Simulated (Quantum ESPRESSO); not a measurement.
# NbC (Fm-3m): coupling and resistivity with EPW, part 2 of 2

How strongly do phonons scatter the electrons of NbC (Fm-3m), and how dense must the meshes be?

Quantum ESPRESSO 7.5; DFT PBE, scalar-relativistic, plane waves, PseudoDojo 0.4.1 norm-conserving pseudopotentials.

So far, coupling constant λ: step 8 (coupling and Tc: fine k 16×16×16, q 8×8×8, width 0.15 eV, window 0.61 eV) 1.24; step 10 (coupling and Tc, input with a fault, fine q mesh 10×10×10, fine mesh 10×10×10) 4.41. Also resistivity at 300 K (μΩ cm): step 9 (resistivity: fine k 20×20×20, q 10×10×10, adaptive width …) 30.6; step 11 (fine q mesh 13×13×13, fine mesh 26×26×26) 20.2; step 12 (fine q mesh 16×16×16, fine mesh 32×32×32) 21.6.

### 13. Coupling and Tc: fine k 26×26×26, q 13×13×13, width 0.05 eV, window 0.3 eV

The sum is repeated with other meshes, delta width and window to test it.

File a2f-3.in:

```
--
 &inputepw
    prefix='x',
    outdir='./tmp',
    dvscf_dir='./save',
    elph=.true.,
    etf_mem=1,
    nbndsub=10,
    bands_skipped='exclude_bands = 1-4',
    use_ws=.true.,
    vme='wannier',
    asr_typ='crystal',
    nk1=9,
    nk2=9,
    nk3=9,
    nq1=3,
    nq2=3,
    nq3=3,
    amass(1)=92.9064,
    amass(2)=12.011,
    epwwrite=.false.,
    epwread=.true.,
    wannierize=.false.,
    nkf1=26,
    nkf2=26,
    nkf3=26,
    nqf1=13,
    nqf2=13,
    nqf3=13,
    mp_mesh_k=.true.,
    ephwrite=.true.,
    eliashberg=.true.,
    liso=.true.,
    limag=.true.,
    tc_linear=.true.,
    tc_linear_solver='lapack',
    fsthick=0.3,
    degaussw=0.05,
    degaussq=0.5,
    nqstep=500,
    muc=0.13,
    wscut=0.3,
    nsiter=500,
    nstemp=7,
    temps=0.5 1.0 2.0 4.0 8.0 16.0 32.0,
 /
```

On the command line:

```sh
$ OMP_NUM_THREADS=1 mpirun -n 8 epw.x -nk 8 -in a2f-3.in > a2f-3.out
```

It took 5.2 min on 8 MPI ranks of Arm Neoverse V2, shared host.

Numbers from this step:

- coupling constant λ: 1.081
- log mean phonon energy ħω_log: 25.88 meV
- density of states at the Fermi level: 0.4739 states/eV a spin and cell
- Fermi level on the fine mesh: 18.75 eV

The a2F has structure finer than the step of the table below, so its rows give means over 2.5 meV, whole bins alone (the curve runs from 0.18 to 89.7 meV). Peaks (meV: height): 17.50: 0.949, 24.00: 1.07, 28.33: 0.391, 66.58: 0.769, 71.64: 0.834.

Table of a2F by phonon energy; means over each step:

phonon energy (meV), a2F and a bar:
```
      2.5       0.00 
      5.0       0.00 
      7.5       0.00 
     10.0       0.01 
     12.5       0.06 ##
     15.0       0.48 ##################
     17.5       0.82 ##############################
     20.0       0.40 ##############
     22.5       0.71 ##########################
     25.0       0.44 ################
     27.5       0.31 ###########
     30.0       0.27 ##########
     32.5       0.01 
     35.0       0.00 
     37.5       0.00 
     40.0       0.00 
     42.5       0.00 
     45.0       0.00 
     47.5       0.00 
     50.0       0.00 
     52.5       0.00 
     55.0       0.00 
     57.5       0.00 
     60.0       0.00 
     62.5       0.08 ###
     65.0       0.50 ##################
     67.5       0.68 #########################
     70.0       0.60 ######################
     72.5       0.73 ###########################
     75.0       0.35 #############
     77.5       0.13 #####
     80.0       0.06 ##
     82.5       0.01 
     85.0       0.00
```

λ = 1.08 and ħω_log = 25.9 meV, against 1.24 and 28.3 with fine k 16×16×16, q 8×8×8, width 0.15 eV (-13 % in λ). The eigenvalue passes 1 near 24 K.

### 14. Coupling and Tc: fine k 32×32×32, q 16×16×16, width 0.1 eV, window 0.41 eV

a2f-4.in, as its differences from a2f-3.in of step 13:

```diff
@@ -23,8 +23,8 @@
     wannierize=.false.,
-    nkf1=26,
-    nkf2=26,
-    nkf3=26,
-    nqf1=13,
-    nqf2=13,
-    nqf3=13,
+    nkf1=32,
+    nkf2=32,
+    nkf3=32,
+    nqf1=16,
+    nqf2=16,
+    nqf3=16,
     mp_mesh_k=.true.,
@@ -36,4 +36,4 @@
     tc_linear_solver='lapack',
-    fsthick=0.3,
-    degaussw=0.05,
+    fsthick=0.41,
+    degaussw=0.1,
     degaussq=0.5,
```

On the command line:

```sh
$ OMP_NUM_THREADS=1 mpirun -n 8 epw.x -nk 8 -in a2f-4.in > a2f-4.out
```

The job ended after 12 min (8 MPI ranks; 1.6 h of CPU time).

This step gave:

```yaml
coupling_constant_lambda: 0.8766
log_mean_phonon_energy_omega_log: 27.07 meV
density_of_states_at_the_fermi_level: 0.3850 states/eV a spin and cell
fermi_level_on_the_fine_mesh: 18.77 eV
```

The a2F has structure finer than the step of the table below, so its rows give means over 2.5 meV, whole bins alone (the curve runs from 0.181 to 90.0 meV). Peaks (meV: height): 17.56: 0.907, 23.36: 0.819, 28.43: 0.369, 66.09: 0.710, 71.88: 0.676.

The a2F by phonon energy; means over each step:

| phonon energy (meV) | a2F |
| --- | --- |
| 2.5 | 0 |
| 5.0 | 4.5e-4 |
| 7.5 | 0.00183 |
| 10.0 | 0.00507 |
| 12.5 | 0.0509 |
| 15.0 | 0.276 |
| 17.5 | 0.704 |
| 20.0 | 0.316 |
| 22.5 | 0.553 |
| 25.0 | 0.336 |
| 27.5 | 0.312 |
| 30.0 | 0.226 |
| 32.5 | 0.00534 |
| 35.0 | 0 |
| 37.5 | 0 |
| 40.0 | 0 |
| 42.5 | 0 |
| 45.0 | 0 |
| 47.5 | 0 |
| 50.0 | 0 |
| 52.5 | 0 |
| 55.0 | 0 |
| 57.5 | 0 |
| 60.0 | 1.4e-5 |
| 62.5 | 0.0662 |
| 65.0 | 0.498 |
| 67.5 | 0.642 |
| 70.0 | 0.577 |
| 72.5 | 0.602 |
| 75.0 | 0.307 |
| 77.5 | 0.124 |
| 80.0 | 0.0525 |
| 82.5 | 0.00743 |
| 85.0 | 0 |

Tc lies where the eigenvalue is 1; mu* = 0.13. Eigenvalue against temperature:

| T (K) | largest eigenvalue of the linearised gap equation |
| --- | --- |
| 0.5 | 3.543 |
| 1 | 3.034 |
| 2 | 2.527 |
| 4 | 2.025 |
| 8 | 1.528 |
| 16 | 1.041 |
| 32 | 0.5742 |

λ = 0.877 and ħω_log = 27.1 meV, against 1.08 and 25.9 with fine k 26×26×26, q 13×13×13, width 0.05 eV (-19 % in λ). The eigenvalue passes 1 near 17 K.

### 15. Results

```yaml
wannier_functions_band_error: 10 functions; 8 meV r.m.s.
coupling_constant_lambda_fine_k_32x32x32_q_16x16x16_width_0p1_ev_window_0p41_ev: 0.877
omega_log: 27.1 meV
tc_at_mu_star_0p13_allen_dynes: 15 K
resistivity_at_300_k_20x20x20: 30.6 μΩ cm
resistivity_at_300_k_26x26x26: 20.2 μΩ cm
resistivity_at_300_k_32x32x32: 21.6 μΩ cm
```

Step 13: The coupling constant from the curve is λ = 1.1; modes below 22.6 meV give half. Step 14: Twice the integral of α²F/ω over this curve gives λ = 0.89, half of it from below 22.6 meV. Step 14: The most distinct maxima of the a2F lie at 17.6, 23.4, 28.4, 66.1 and 71.9 meV, the highest at 17.6 meV. On the finest meshes run, NbC (Fm-3m) has λ = 0.88 and a phonon-limited resistivity of 21.6 μΩ cm at 300 K. The last refinement of the mesh moved the resistivity by 7 %, so it is not converged, and no rank of the meshes against a measured value means much. On the finest mesh the adaptive width still reaches 0.44 eV against a window of 0.32 eV; the window, which cuts off final states, was not widened. N(E_F) runs from 0.39 to 0.47 states/eV a spin over these sums; λ is quoted for fine k 32×32×32, q 16×16×16, width 0.1 eV, and it is not converged. The Eliashberg Tc is interpolated in log T between temperatures a factor of two apart, and its μ* acts up to a cut-off of 0.3 eV, so it weighs less than the same number in Allen and Dynes's formula. Over the sums on sound settings, λ spans 0.877 to 1.24, and the Allen–Dynes Tc 15 to 30 K. Between 150 and 500 K the resistivity rises by a factor of 2.95, against 3.33 for a straight line through the origin; phonon scattering should fall faster than that line on cooling, so the temperature dependence is not converged. The Sommerfeld coefficient follows from γ = (π²/3) k_B² N(E_F)(1 + λ), with twice the density of states a spin that EPW reads on the fine mesh at this width. The q mesh of ph.x (3×3×3), the k mesh and smearing of the ground state (9×9×9) and EPW's coarse k mesh (9×9×9) were not varied. Only scattering by harmonic phonons counts; impurities, grain boundaries and thermal expansion are left out, and μ* is typed.

Calculation against experiment:

| quantity | measured | k 16×16×16, 0.15 eV | k 26×26×26, 0.05 eV | k 32×32×32, 0.1 eV | Allen–Dynes | Eliashberg |
| --- | --- | --- | --- | --- | --- | --- |
| Sommerfeld coefficient γ (per mole of NbC) (mJ/(mol K²)) | 3 | 4.08 (+35.9 %) | 4.65 (+55.0 %) | 3.41 (+13.5 %) | - | - |
| superconducting transition temperature (μ* = 0.13) (kelvin) | 11.5 | - | - | - | 15.35 (+33.5 %) | 17.00 (+47.8 %) |

Measured values from arxiv:2006.02321 (2020) and arxiv:2010.14259 (2020).

Verdict: For the Sommerfeld coefficient γ, of the levels listed nearest comes k 32×32×32, 0.1 eV (+13.5 %, fair agreement) and farthest k 26×26×26, 0.05 eV (+55.0 %, a clear miss). For the superconducting transition temperature, of the levels listed nearest comes Allen–Dynes (+33.5 %, a clear miss) and farthest Eliashberg (+47.8 %, a clear miss). Limits of convergence are named above.

[The logs of pw.x and epw.x are selected lines.]

[Logs are printed without paths, hosts, clocks, repeated set-up lines and the standing remarks that a program may print on its own settings, such as how far it seeks lower states.]

[Hosts, paths, dates, database ids (printed as entryN), source tags and the programs' standing remarks are cut or masked in the printed files.]
